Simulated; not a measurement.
# SrTiO3 (Tausonite): G0W0 under other settings

Aim: change settings of a G0W0 run on SrTiO3 (Tausonite) and see what moves.

Program: an electronic-structure code. Level of theory: G0W0 on PBE, plane waves, PAW; PAW set soft_1. Results are calculated unless marked as measured.

## 1. The starting structure

Symmetry: Pm-3m, No. 221, cubic system. The conventional cell has a = 3.905 Å, b = 3.905 Å, c = 3.905 Å, α = 90.00°, β = 90.00°, γ = 90.00°. Nearest to Sr lie 12 O at 2.76 Å. Nearest to Ti lie 6 O at 1.95 Å. Nearest to O lie 2 Ti at 1.95 Å and 4 Sr at 2.76 Å. Farther neighbours and most contacts between anions are not listed.

The cell and positions come from the Crystallography Open Database and are kept as given unless a step says otherwise.

## 2. The base run: 4×4×4 mesh, 47 empty bands, screening to 50 eV, PAW set soft_1 files

Now the one-shot GW correction: screening in the RPA, then the self-energy of the levels asked for. This step takes PAW set soft_1 files.

input.yaml reads:

```yaml
crystal:
  lattice:
    - [3.90528, 0.0, 0.0]
    - [0.0, 3.90528, 0.0]
    - [0.0, 0.0, 3.90528]
  atoms:
    - { symbol: Sr, position: [0.5, 0.5, 0.5] }
    - { symbol: Ti, position: [0.0, 0.0, 0.0] }
    - { symbol: O, position: [0.5, 0.0, 0.0] }
    - { symbol: O, position: [0.0, 0.5, 0.0] }
    - { symbol: O, position: [0.0, 0.0, 0.5] }
kpoints:
  mp_grid: { grid: [4, 4, 4] }
hamiltonian:
  xc: pbe
  pseudopotentials: { kind: paw, paw: { folder: soft_1 } }
scf:
  occupations: { method: fixed }
gw:
  n_empty_bands: 47
  ecut_chi: 50
  qp_bands: [v2, c2]
  qp_kpoints: band_edges
  screening: { model: contour_deformation }
```

On the command line:

```bash
$ dft run input.yaml --threads 2 --pin off --max-ram 73728MiB --backend cuda --events-out ev --progress --plain --runs-dir out --devices 1 --max-vram 13GiB
```

Numbers of over 12 decimals in the logs are rounded to 6 here.

Log:

```text
GPUs: using 1 of 1 available (devices: 1).
Engine: dft, x86_64-unknown-linux-gnu
Pseudopotentials: kind: paw
Pseudopotential: Sr, paw, valence charge 10, recommended cutoff 420 eV (normal), soft_1/Sr.paw
Pseudopotential: Ti, paw, valence charge 12, recommended cutoff 420 eV (normal), soft_1/Ti.paw
Pseudopotential: O, paw, valence charge 6, recommended cutoff 420 eV (normal), soft_1/O.paw
Functional definition: PBE
  parameter kappa = 0.804
  parameter beta = 0.066725
  exchange = pbe_x(kappa = kappa, mu = beta*pi^2/3)
  correlation = pbe_c(beta = beta)
device memory: the entry about to start is reckoned to put 0.6 GiB on a device that reports 38.3 GiB free (of which the cap on the GPU budget leaves the run 13.0 GiB)
GPU FFT provider: cuFFT
GPU libraries: cuBLAS 13.8.2, cuFFT 12.4.0, cuSOLVER 12.3.4
Crystal: 5 atoms, lattice volume = 59.560 Å³
Basis set: ecut = 420 eV, 1189 PW (Γ)
Bands: 25, of which v1, the nominal top of the filled ones, is band 20 counted from 1 (19 counted from 0)
Symmetry: 48 space group operations
Space group: Pm-3m (ITA 221), of the structure as read, at distance tolerance 3.9e-5 Å
k-points: 10 of 64
Non-local potential: Sr, projectors of the file, l = 0: 3, l = 1: 2, l = 2: 2
Non-local potential: Ti, projectors of the file, l = 0: 3, l = 1: 2, l = 2: 3, l = 3: 1
Non-local potential: O, projectors of the file, l = 0: 2, l = 1: 2, l = 2: 1
PAW form: soft (Blöchl's): semilocal exchange-correlation on the pseudo side does not see the compensation charge
PAW one-centre angular grid: Sr, 110 points (default); XC on 64 Gauss nodes
PAW one-centre angular grid: Ti, 590 points (default); XC on 64 Gauss nodes
PAW one-centre angular grid: O, 110 points (default); XC on 64 Gauss nodes
Initial density: superposition of atomic densities (chi_scale 0.1, normalization cell, long waves kept (reshape's long-wave potential 0.00 eV rms))
Initial wavefunctions: pseudopotential atomic-orbital guess
GPU buffer pool allocated for 19683 grid points (all kernels)
GPU transforms: local potential and band sums: pruned to the plane-wave sphere, on 25×27×27
Functional: x = pbe(κ = 0.804, μ = 0.219515), c = pbe(β = 0.066725)
SCF iter   1: F=—  HF=-7754.623308 eV  |F-HF|=—  |Δ(HF+E_count)|=         —  Δρ=4.99e-2  dr2=1.45e0  ethr=3.10e-3  ⟨swp⟩=4.2  Hψ=1029  notcnv=0  defer=22
preconditioner: auto → Resta (q_TF=auto, 2.553 Å⁻¹)  ε∞=5.2  [insulator: Δε(μ)=2.219 eV  Ē_g=12.922 eV  n_scr=18 (ndim 8)  ℏωp=26.4 eV  f_vac=0.000  ε∞_Penn≈5.2]
SCF iter   2: F=—  HF=-7754.485718 eV  |F-HF|=—  |Δ(HF+E_count)|=   1.38e-1  Δρ=2.74e-2  dr2=3.85e-1  ethr=3.10e-3  ⟨swp⟩=2.0  Hψ=369  notcnv=0  defer=15
SCF iter   3: F=—  HF=-7754.490329 eV  |F-HF|=—  |Δ(HF+E_count)|=   4.61e-3  Δρ=1.62e-2  dr2=1.58e-1  ethr=9.63e-4  ⟨swp⟩=2.1  Hψ=462  notcnv=0  defer=20
[...]
--- G₀W₀: contour deformation, 6 samples at zero and on the imaginary axis and 2 off it, 64 q-points, 47 empty bands' worth ---
  eigenvalues of the whole cell's RPA ε∞ on this k-mesh (on a slab, of 1 + 4πα/V) = 6.6486, 6.6486, 6.6486; static W/v taken at q = 0 is 0.150407
  bands read: the sum over 67 bands ends inside a degenerate multiplet in 4 slots, whose members it reads at an even weight; the widest, k=9: bands 66 to 68 (counted from 1) at 2/3 each
  gw.qp_kpoints: band_edges: 6 of 10 stored k-points solved, in 1 pass; an edge of the gap read off the rows below is read off those points alone
    valence top: of the k-points left out ik 7 came nearest to being solved in a further pass, in band 20 (counted from 1, as in the quasiparticle table): it holds the edge there only if its correction is more favourable than any solved in that band by at least 0.483 eV; those differ by 0.051 eV
    conduction bottom: of the k-points left out ik 3 came nearest to being solved in a further pass, in band 21 (counted from 1, as in the quasiparticle table): it holds the edge there only if its correction is more favourable than any solved in that band by at least 1.014 eV; those differ by 0.105 eV
  `?` marks the rows in doubt; gw_qp.tsv's column doubts and the gw_qp event give each row's grounds
    ik  band        ε_KS         Σx   Σc(E_QP)       V_xc       Z   E_QP_lin       E_QP  E_QP is
     0    19      9.6269   -26.3914     4.9441   -21.5155  0.7364     9.6950     9.6951  root
     0    20      9.6269   -26.3914     4.9441   -21.5155  0.7364     9.6950     9.6951  root
     0    21     11.8380   -12.6250    -5.9116   -20.3031  0.7452    13.6906    13.6046  root
     0    22     11.8380   -12.6250    -5.9116   -20.3031  0.7452    13.6906    13.6046  root
     1    19      9.3844   -26.1349     4.9230   -21.2600  0.7339     9.4325     9.4326  root
     1    20      9.3844   -26.1349     4.9230   -21.2600  0.7339     9.4325     9.4326  root
     1    21     11.9183   -12.7745    -6.0200   -20.5858  0.7422    13.8023    13.7095  root
     1    22     12.8943   -14.2172    -5.8792   -21.8816  0.7240    14.7841    14.6795  root ?
     2    19      9.2503   -26.1212     5.0130   -21.1271  0.7324     9.2693     9.2693  root
[...]
2    22     13.7559   -14.8731    -6.4994   -23.2091  0.7005    15.7387    15.5925  root ?
[...]
5    21     13.7643   -14.7836    -6.6172   -23.2515  0.6998    15.7650    15.6149  root ?
     5    22     13.7643   -14.7836    -6.6172   -23.2515  0.6998    15.7650    15.6149  root ?
     8    19      9.3003   -25.2169     5.0821   -20.0705  0.7234     9.2359     9.2360  root
     8    20      9.9213   -25.9825     5.0889   -20.9180  0.7291     9.9457     9.9457  root
     8    21     14.0457   -14.5478    -6.9389   -23.3448  0.6935    16.0606    15.9039  root ?
     8    22     14.0457   -14.5478    -6.9389   -23.3448  0.6935    16.0606    15.9039  root ?
     9    19      9.9656   -26.0821     5.0980   -21.0149  0.7295     9.9963     9.9964  root
     9    20      9.9656   -26.0821     5.0980   -21.0149  0.7295     9.9963     9.9964  root
     9    21     14.4354   -14.5039    -7.4192   -23.7947  0.6792    16.4785    16.3071  root ?
     9    22     14.4354   -14.5039    -7.4192   -23.7947  0.6792    16.4785    16.3071  root ?
[key lines of the parts left out:]
SCF converged after 9 iterations
Free energy (F): -7754.480217 eV
Fermi energy:    9.965625 eV
```

Run time: 3.6 s. Hardware: 1 × NVIDIA H100 80GB HBM3 (shared by 6 runs) with 2 threads of AMD EPYC 7R13 (Zen 3), shared host; peak memory 1 GiB.

In the SCF lines HF is the Harris–Foulkes energy and dr2 the Hartree energy of the density residual, in eV; the loop may stop once dr2 is under the threshold and the program's other checks hold. Hψ counts applications of the Hamiltonian.

Numbers from this step:

```yaml
bands_summed: 67
rpa_eps_infinity_on_this_mesh_eigenvalues: 6.649, 6.649, 6.649
plane_waves_in_the_screening_matrix: 57
q_points_in_the_mesh: 64
g0w0_gap_on_the_mesh: 3.608 eV
k_of_the_valence_top: -0.5, -0.5, -0.5
k_of_the_conduction_bottom: 0, 0, 0
starting_gap_on_the_mesh: 1.872 eV
z_at_the_valence_top: 0.7295
z_at_the_conduction_bottom: 0.7452
least_direct_g0w0_gap_on_the_computed_points: 3.909 eV
```

The gap on the mesh goes from 1.87 eV to 3.61 eV, a correction of +1.74 eV. Between the two edge states, bare exchange in place of the xc potential would open the gap by 12.75 eV, and correlation takes back 11.01 eV.

## 3. Variant: fewer bands

input.yaml: that of step 2 with these lines changed.

```diff
@@ -19,4 +19,4 @@
 gw:
-  n_empty_bands: 47
-  ecut_chi: 50
+  n_empty_bands: 45
+  ecut_chi: 60
   qp_bands: [v2, c2]
```

Log:

```text
GPUs: using 1 of 1 available (devices: 1).
[...]
GPU FFT provider: cuFFT
GPU libraries: cuBLAS 13.8.2, cuFFT 12.4.0, cuSOLVER 12.3.4
Crystal: 5 atoms, lattice volume = 59.560 Å³
Basis set: ecut = 420 eV, 1189 PW (Γ)
Bands: 25, of which v1, the nominal top of the filled ones, is band 20 counted from 1 (19 counted from 0)
Symmetry: 48 space group operations
[...]
k-points: 10 of 64
[...]
GPU buffer pool allocated for 19683 grid points (all kernels)
[...]
SCF iter   1: F=—  HF=-7754.623308 eV  |F-HF|=—  |Δ(HF+E_count)|=         —  Δρ=4.99e-2  dr2=1.45e0  ethr=3.10e-3  ⟨swp⟩=4.2  Hψ=1029  notcnv=0  defer=22
[...]
SCF iter   9: F=-7754.480217 eV  HF=-7754.480217 eV  |F-HF|=2.20e-9  |Δ(HF+E_count)|=   4.55e-8  Δρ=2.30e-6  dr2=3.09e-9  ethr=2.50e-10  ⟨swp⟩=9.4  Hψ=984  notcnv=0
SCF 1 converged in 9 iterations: F = -7754.480217 eV  dr2 = 3.09e-9
[...]
NSCF: frozen V_eff on 10 k-points, pencils in batches of 32, up to order 100
[...]
NSCF: frozen V_eff on 10 k-points
G₀W₀ screening: q 1/10
[... further progress lines ...]
SCF converged after 9 iterations
Free energy (F): -7754.480217 eV
[...]
Internal energy: -7754.480217 eV  (E = F + TS)
E sigma→0 (E₀):  -7754.480217 eV
Fermi energy:    9.965625 eV
[...]
--- Band table (eV; the first three rows and the last of 10) ---
  k-point 0: bands = [... 16 lower, 8.7976, 9.6269, 9.6269, 9.6269, 11.8380, 11.8380, 11.8380, 14.2923, ... 1 higher]
  k-point 1: bands = [... 16 lower, 8.3073, 8.3641, 9.3844, 9.3844, 11.9183, 12.8943, 12.8943, 14.3013, ... 1 higher]
  k-point 2: bands = [... 16 lower, 7.6173, 7.9967, 9.2503, 9.2503, 12.0026, 13.7559, 13.7559, 14.3067, ... 1 higher]
  k-point 9: bands = [... 16 lower, 6.2415, 9.9656, 9.9656, 9.9656, 14.4354, 14.4354, 14.4354, 16.9445, ... 1 higher]
[...]
0    19      9.6269   -26.3914     5.0073   -21.5155  0.7337     9.7579     9.7583  root
     0    20      9.6269   -26.3914     5.0073   -21.5155  0.7337     9.7579     9.7583  root
     0    21     11.8380   -12.6250    -5.9275   -20.3031  0.7427    13.6730    13.5886  root
     0    22     11.8380   -12.6250    -5.9275   -20.3031  0.7427    13.6730    13.5886  root
     1    19      9.3844   -26.1349     4.9824   -21.2600  0.7313     9.4917     9.4919  root
     1    20      9.3844   -26.1349     4.9824   -21.2600  0.7313     9.4917     9.4919  root
     1    21     11.9183   -12.7745    -6.0383   -20.5858  0.7397    13.7821    13.6913  root
     1    22     12.8943   -14.2172    -5.8988   -21.8816  0.7210    14.7619    14.6599  root ?
     2    19      9.2503   -26.1212     5.0713   -21.1271  0.7300     9.3275     9.3277  root
[...]
2    22     13.7559   -14.8731    -6.5285   -23.2091  0.6970    15.7034    15.5634  root ?
[...]
5    21     13.7643   -14.7836    -6.6476   -23.2515  0.6963    15.7279    15.5845  root ?
     5    22     13.7643   -14.7836    -6.6476   -23.2515  0.6963    15.7279    15.5845  root ?
     8    19      9.3003   -25.2169     5.1315   -20.0705  0.7204     9.2854     9.2854  root
     8    20      9.9213   -25.9825     5.1378   -20.9180  0.7258     9.9946     9.9947  root
     8    21     14.0457   -14.5478    -6.9748   -23.3448  0.6899    16.0174    15.8680  root ?
     8    22     14.0457   -14.5478    -6.9748   -23.3448  0.6899    16.0174    15.8680  root ?
     9    19      9.9656   -26.0821     5.1474   -21.0149  0.7262    10.0457    10.0459  root
     9    20      9.9656   -26.0821     5.1474   -21.0149  0.7262    10.0457    10.0459  root
     9    21     14.4354   -14.5039    -7.4625   -23.7947  0.6755    16.4252    16.2638  root ?
     9    22     14.4354   -14.5039    -7.4625   -23.7947  0.6755    16.4252    16.2638  root ?
```

Elapsed: 6.2 s, on 1 × NVIDIA H100 80GB HBM3 (shared by 6 runs) with 2 threads; peak memory 1 GiB; 5.9 s of CPU time.

Against the base:

| setting | base | variant |
| --- | --- | --- |
| empty bands | 47 | 45 |
| screening cutoff (eV) | 50 | 60 |

| quantity | variant | base |
| --- | --- | --- |
| starting gap on the mesh | 1.872 | 1.872 |
| G0W0 gap on the mesh | 3.543 | 3.608 |
| least direct G0W0 gap on the computed points | 3.830 | 3.909 |
| Z at the valence top | 0.726 | 0.729 |
| Z at the conduction bottom | 0.743 | 0.745 |

## 4. Outcome

* base: 3.61 eV, 3.6 s
* fewer bands: 3.54 eV, 6.2 s

What this shows: Fewer bands: the gap moves by −0.07 eV; such settings are too crude to quote. The variant differs from the base in empty bands and screening cutoff together, so the change can't be laid to one of them. All runs here use a coarse mesh and modest cutoffs; they test settings and are not final values. The 4×4×4 mesh is coarse for this cell (its supercell is 16 Å along the shortest edge). The RPA ε∞ on it, from the PBE start, is 6.65; such meshes misread the long-range screening, most where the gap is narrow. This is the ideal cubic cell; many perovskites, halides above all, are cubic only on average, and local tilts or off-centring can widen the gap. The many-body steps are scalar-relativistic: spin-orbit coupling is not in them.

[Paths, hosts, dates, memory and timing lines, banners, echoed tables and standing remarks are left out of the program output.]

[Logs are printed without paths, hosts, clocks, repeated set-up lines and the standing remarks that a program may print on its own settings, such as how far it seeks lower states.]

[Runs of the session that timed out or met a known fault of the program may be left out.]

[Cells called generated may have been cut or substituted from an entry of the Crystallography Open Database or the Materials Project.]

[Hosts, paths, dates, database ids (printed as entryN), source tags and the programs' standing remarks are cut or masked in the printed files.]
